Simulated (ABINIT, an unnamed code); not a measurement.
# ZnCl2 (P4_2/nmc): G0W0 with ABINIT, start to end

How does a plane-wave GW calculation on ZnCl2 (P4_2/nmc) run from the first input to the gap?

Program: ABINIT 10.8.3. Level of theory: LDA and many-body steps on it, plane waves. Results are calculated unless marked as measured.

The database entry behind the starting cell has ideal inner coordinates that were not refined, so it need not match the best structure at ambient conditions.

## 1. Starting point

The structure is tetragonal, space group P4_2/nmc (No. 137). The conventional cell has a = 3.700 Å, b = 3.700 Å, c = 10.670 Å, α = 90.00°, β = 90.00°, γ = 90.00°. Nearest to Zn lie 4 Cl at 2.28 Å. Nearest to Cl lie 2 Zn at 2.28 Å. Farther neighbours and most contacts between anions are not listed.

The cell and positions come from the Crystallography Open Database and are kept as given unless a step says otherwise.

## 2. Ground state

This step: ABINIT 10.8.3; DFT, LDA, plane waves, norm-conserving pseudopotentials.

The ground-state density comes first.

File run.abi:

```
acell 3*1.0 Angstrom
rprim 
  3.700000000000 0.000000000000 0.000000000000
  0.000000000000 3.700000000000 0.000000000000
  0.000000000000 0.000000000000 10.670000000000
ntypat 2
znucl 30 17
natom 6
typat 1 1 2 2 2 2
xred 
  0.000000000000 0.000000000000 0.000000000000
  0.500000000000 0.500000000000 0.500000000000
  0.000000000000 0.500000000000 0.125000000000
  0.000000000000 0.500000000000 0.625000000000
  0.500000000000 0.000000000000 0.375000000000
  0.500000000000 0.000000000000 0.875000000000
pp_dirpath "pseudos"
pseudos "Zn.upf, Cl.upf"
ecut 30
ngkpt 6 6 2
nshiftk 1
shiftk 0 0 0
kptopt 1
chksymbreak 0
nband 41
occopt 1
tolvrs 1e-10
nstep 60
prtwf 0
optforces 0
optstress 0
indata_prefix "in"
outdata_prefix "out"
tmpdata_prefix "tmp"
```

Command:

```sh
$ OMP_NUM_THREADS=1 mpirun -n 4 abinit run.abi > log
```

Numbers of over 12 decimals in the logs are rounded to 6 here.

Log:

```text
.Version 10.8.3 of ABINIT. v10.8.2 released Aug 2026.

 Symmetries : space group P4_2/n m c (#137); Bravais tP (primitive tetrag.)
================================================================================
 Values of the parameters that define the memory need of the present run
     intxc =       0    ionmov =       0      iscf =       7    lmnmax =       6
     lnmax =       6     mgfft =     100  mpssoang =       3    mqgrid =    4972
     natom =       6  nloc_mem =       1    nspden =       1   nspinor =       1
    nsppol =       1      nsym =      16    n1xccc =    2501    ntypat =       2
    occopt =       1   xclevel =       1
-    mband =          41        mffmem =           1         mkmem =           5
       mpw =        7768          nfft =      129600          nkpt =          20
================================================================================
  Rough estimation (10% accuracy) of disk space for files :
================================================================================

--------------------------------------------------------------------------------
------------- Echo of variables that govern the present computation ------------
--------------------------------------------------------------------------------
 -outvars: echo values of preprocessed input variables --------
            acell      1.8897261259E+00  1.8897261259E+00  1.8897261259E+00 Bohr

      chksymbreak           0
             ecut      3.00000000E+01 Hartree
-          fftalg         312

              ixc       -1012
              kpt      0.00000000E+00  0.00000000E+00  0.00000000E+00
                       1.66666667E-01  0.00000000E+00  0.00000000E+00
                       3.33333333E-01  0.00000000E+00  0.00000000E+00
                       5.00000000E-01  0.00000000E+00  0.00000000E+00
                       1.66666667E-01  1.66666667E-01  0.00000000E+00
                       3.33333333E-01  1.66666667E-01  0.00000000E+00
                       5.00000000E-01  1.66666667E-01  0.00000000E+00
                       3.33333333E-01  3.33333333E-01  0.00000000E+00
                       5.00000000E-01  3.33333333E-01  0.00000000E+00
   [... 9 further rows ...]
                       5.00000000E-01  3.33333333E-01  5.00000000E-01
                       5.00000000E-01  5.00000000E-01  5.00000000E-01
         kptrlatt        6    0    0      0    6    0      0    0    2
          kptrlen      4.03267555E+01
P           mkmem           5
            natom           6
            nband          41
            ngfft          36      36     100
             nkpt          20
            nstep          60
             nsym          16
           ntypat           2
              occ      2.000000  2.000000  2.000000  2.000000  2.000000  2.000000
                       2.000000  2.000000  2.000000  2.000000  2.000000  2.000000
                       2.000000  2.000000  2.000000  2.000000  2.000000  2.000000
                       2.000000  2.000000  2.000000  2.000000  2.000000  2.000000
                       2.000000  2.000000  2.000000  2.000000  2.000000  2.000000
                       2.000000  2.000000  2.000000  2.000000  0.000000  0.000000
                       0.000000  0.000000  0.000000  0.000000  0.000000
        optforces           0
        optstress           0
            prtwf           0
            rprim      3.7000000000E+00  0.0000000000E+00  0.0000000000E+00
[...]
spgroup         137

           tolvrs      1.00000000E-10

             xred      0.0000000000E+00  0.0000000000E+00  0.0000000000E+00
[...]
znucl       30.00000   17.00000

================================================================================

 chkinp: Checking input parameters for consistency.

================================================================================
== DATASET  1 ==================================================================
-   mpi_nproc: 4, omp_nthreads: 1 (-1 if OMP is not activated)

--- !DatasetInfo
iteration_state: {dtset: 1, }
dimensions: {natom: 6, nkpt: 20, mband: 41, nsppol: 1, nspinor: 1, nspden: 1, mpw: 7768, }
cutoff_energies: {ecut:  30.0, pawecutdg:  -1.0, }
electrons: {nelect:   6.80000000E+01, charge:   0.00000000E+00, occopt:   1.00000000E+00, tsmear:   1.00000000E-02, }

 Real(R)+Recip(G) space primitive vectors, cartesian coordinates (Bohr,Bohr^-1):
 R(1)=  6.9919867  0.0000000  0.0000000  G(1)=  0.1430209  0.0000000  0.0000000
 R(2)=  0.0000000  6.9919867  0.0000000  G(2)=  0.0000000  0.1430209  0.0000000
 R(3)=  0.0000000  0.0000000 20.1633778  G(3)=  0.0000000  0.0000000  0.0495949
 Unit cell volume ucvol=  9.8574474E+02 bohr^3
 Angles (23,13,12)=  9.00000000E+01  9.00000000E+01  9.00000000E+01 degrees

 getcut: wavevector=  0.0000  0.0000  0.0000  ngfft=  36  36 100
         ecut(hartree)=     30.000   => boxcut(ratio)=   2.01146

--- Pseudopotential description ------------------------------------------------
- Zn Generated using ONCVPSP code by D. R. Hamann
- 30.00000  20.00000  180309                  znucl, zion, pspdat
12 -1012 2 -1 1296                            pspcod,pspxc,lmax,lloc,mmax
     nproj     2     2     2
  pspatm : epsatm=   26.73031766
         --- l  ekb(1:nproj) -->
[...]
pspatm: atomic psp has been read  and splines computed

- Cl Generated using ONCVPSP code by D. R. Hamann
- 17.00000   7.00000  180309                  znucl, zion, pspdat
12 -1012 2 -1 1016                            pspcod,pspxc,lmax,lloc,mmax
     nproj     2     2     2
  pspatm : epsatm=    8.88507506
         --- l  ekb(1:nproj) -->
[...]
pspatm: atomic psp has been read  and splines computed

   6.05206362E+03                                ecore*ucvol(ha*bohr**3)
--------------------------------------------------------------------------------

_setup2: Arith. and geom. avg. npw (full set) are    7738.097    7738.072

================================================================================

--- !BeginCycle
iteration_state: {dtset: 1, }
solver: {iscf: 7, nstep: 60, nline: 4, wfoptalg: 0, }
tolerances: {tolvrs: 1.00E-10, }

     iter   Etot(hartree)      deltaE(h)  residm     vres2
 ETOT  1  -472.80434713061    -4.728E+02 2.824E-01 2.074E+04
 ETOT  2  -475.87297722578    -3.069E+00 1.402E-01 3.236E+04
 ETOT  3  -482.65569018713    -6.783E+00 5.513E-02 4.039E+03
 ETOT  4  -483.19853851514    -5.428E-01 1.116E-02 1.999E+03
 ETOT  5  -483.45539009357    -2.569E-01 9.638E-03 7.354E+02
 ETOT  6  -483.55636812663    -1.010E-01 7.257E-03 2.805E+02
 ETOT  7  -483.59662744408    -4.026E-02 1.749E-03 8.623E+01
 ETOT  8  -483.61526603106    -1.864E-02 1.376E-03 1.639E+00
 ETOT  9  -483.61518658489     7.945E-05 4.728E-04 1.723E+00
 ETOT 10  -483.61556440327    -3.778E-04 8.921E-04 2.057E-04
 ETOT 11  -483.61556477052    -3.673E-07 5.818E-04 2.730E-05
 ETOT 12  -483.61556477860    -8.073E-09 5.699E-04 1.325E-06
 ETOT 13  -483.61556477869    -9.823E-11 5.509E-04 8.608E-08
 ETOT 14  -483.61556477874    -4.991E-11 1.169E-03 3.350E-09
 ETOT 15  -483.61556477874     7.049E-12 2.806E-04 4.916E-10
 ETOT 16  -483.61556477872     2.075E-11 9.958E-04 5.036E-12

 At SCF step   16       vres2   =  5.04E-12 < tolvrs=  1.00E-10 =>converged.

--- !ResultsGS
iteration_state: {dtset: 1, }
comment   : Summary of ground state results
lattice_vectors:
- [  6.9919867,   0.0000000,   0.0000000, ]
- [  0.0000000,   6.9919867,   0.0000000, ]
- [  0.0000000,   0.0000000,  20.1633778, ]
lattice_lengths: [   6.99199,    6.99199,   20.16338, ]
lattice_angles: [ 90.000,  90.000,  90.000, ] # degrees, (23, 13, 12)
lattice_volume:   9.8574474E+02
convergence: {deltae:  2.075E-11, res2:  5.036E-12, residm:  9.958E-04, diffor:  0.000E+00, }
etotal    :  -4.83615565E+02
entropy   :   0.00000000E+00
fermie    :  -1.48995630E-03
cartesian_stress_tensor: null
pressure_GPa: null
xred      :
- [  0.0000E+00,   0.0000E+00,   0.0000E+00, Zn]
- [  5.0000E-01,   5.0000E-01,   5.0000E-01, Zn]
- [  0.0000E+00,   5.0000E-01,   1.2500E-01, Cl]
- [  0.0000E+00,   5.0000E-01,   6.2500E-01, Cl]
- [  5.0000E-01,   0.0000E+00,   3.7500E-01, Cl]
- [  5.0000E-01,   0.0000E+00,   8.7500E-01, Cl]
cartesian_forces: null
force_length_stats: {min: null, max: null, mean: null, }

 Integrated electronic density in atomic spheres:
 ------------------------------------------------
 Atom  Sphere_radius  Integrated_density
[...]
================================================================================

 ----iterations are completed or convergence reached----

 Mean square residual over all n,k,spin=   14.228E-07; max=  99.580E-05
 reduced coordinates (array xred) for    6 atoms
[...]
0.500000000000      0.500000000000      0.500000000000
       0.000000000000      0.500000000000      0.125000000000
       0.000000000000      0.500000000000      0.625000000000
       0.500000000000      0.000000000000      0.375000000000
       0.500000000000      0.000000000000      0.875000000000
 rms dE/dt=  0.0000E+00; max dE/dt=  0.0000E+00; dE/dt below (all hartree)
    1       0.000000000000      0.000000000000      0.000000000000
    2       0.000000000000      0.000000000000      0.000000000000
    3       0.000000000000      0.000000000000      0.000000000000
    4       0.000000000000      0.000000000000      0.000000000000
    5       0.000000000000      0.000000000000      0.000000000000
    6       0.000000000000      0.000000000000      0.000000000000

 cartesian coordinates (angstrom) at end:
    1      0.000000     0.000000     0.000000
    2      1.850000     1.850000     5.335000
    3      0.000000     1.850000     1.333750
    4      0.000000     1.850000     6.668750
    5      1.850000     0.000000     4.001250
    6      1.850000     0.000000     9.336250
 length scales=  1.889726125908  1.889726125908  1.889726125908 bohr
              =  1.000000000000  1.000000000000  1.000000000000 angstroms
 prteigrs : about to open file out_EIG
 Fermi (or HOMO) energy (hartree) =  -0.00149   Average Vxc (hartree)=  -0.33802
 Eigenvalues (hartree) for nkpt=  20  k points:
 kpt#   1, nband= 41, wtk=  0.01389, kpt=  0.0000  0.0000  0.0000 (reduced coord)
  -4.54175   -4.54175   -2.86847   -2.86846   -2.86770   -2.86770   -2.86761   -2.86761
  -0.51680   -0.50914   -0.49835   -0.48963   -0.20503   -0.20503   -0.20436   -0.20436
  -0.19914   -0.19689   -0.19439   -0.19436   -0.18414   -0.18379   -0.11921   -0.10015
  -0.05890   -0.05890   -0.05033   -0.05033   -0.04368   -0.01317   -0.01317   -0.00630
  -0.00149   -0.00149    0.12754    0.17564    0.19997    0.21622    0.30582    0.30831
   0.35006
 prteigrs : prtvol=0 or 1, do not print more k-points.

--- !EnergyTerms
iteration_state     : {dtset: 1, }
comment             : Components of total free energy in Hartree
kinetic             :  2.06595891139222E+02
hartree             :  2.27136479395114E+02
xc                  : -6.20684797691211E+01
Ewald energy        : -2.04516905255026E+02
psp_core            :  6.13958498032733E+00
local_psp           : -5.69716902234068E+02
non_local_psp       : -8.71852330351651E+01
total_energy        : -4.83615564778717E+02
total_energy_eV     : -1.31598499277619E+04
band_energy         : -6.19427188117354E+01

== END DATASET(S) ==============================================================
================================================================================

 -outvars: echo values of variables after computation  --------
           etotal     -4.8361556478E+02
            nband          41
             nkpt          20
          spgroup         137
 [... the other variables as echoed above ...]

 Calculation completed.
```

Wall time 3.7 min (4 MPI ranks of Intel Xeon Platinum 8259CL at 2.50GHz (Skylake/Cascade Lake), shared host); peak memory 0.48 GiB.

Numbers from this step:

```yaml
total_energy: -13159.8499 eV
gap: 3.511 eV
k_of_the_valence_top: 0, 0, 0
k_of_the_conduction_bottom: 0, 0, 0
least_direct_gap: 3.511 eV
```

The gap is direct, at Γ.

(Part 1 of 3 ends here.)

[Paths, hosts, dates, memory and timing lines, banners, echoed tables and standing remarks are left out of the program output.]

[Logs are printed without paths, hosts, clocks, repeated set-up lines and the standing remarks that a program may print on its own settings, such as how far it seeks lower states.]

[Runs of the session that timed out or met a known fault of the program may be left out.]

[Hosts, paths, dates, database ids (printed as entryN), source tags and the programs' standing remarks are cut or masked in the printed files.]

[G0W0 gaps are taken among the corrected bands and points alone; a level outside them can change the order at an edge.]

[Where the unnamed code stands beside ABINIT at settings called matched, ABINIT's density can come from a denser mesh and the files from another edition; pairs whose starting gaps differed by over 0.03 eV were left out, so agreement reads better than it is.]
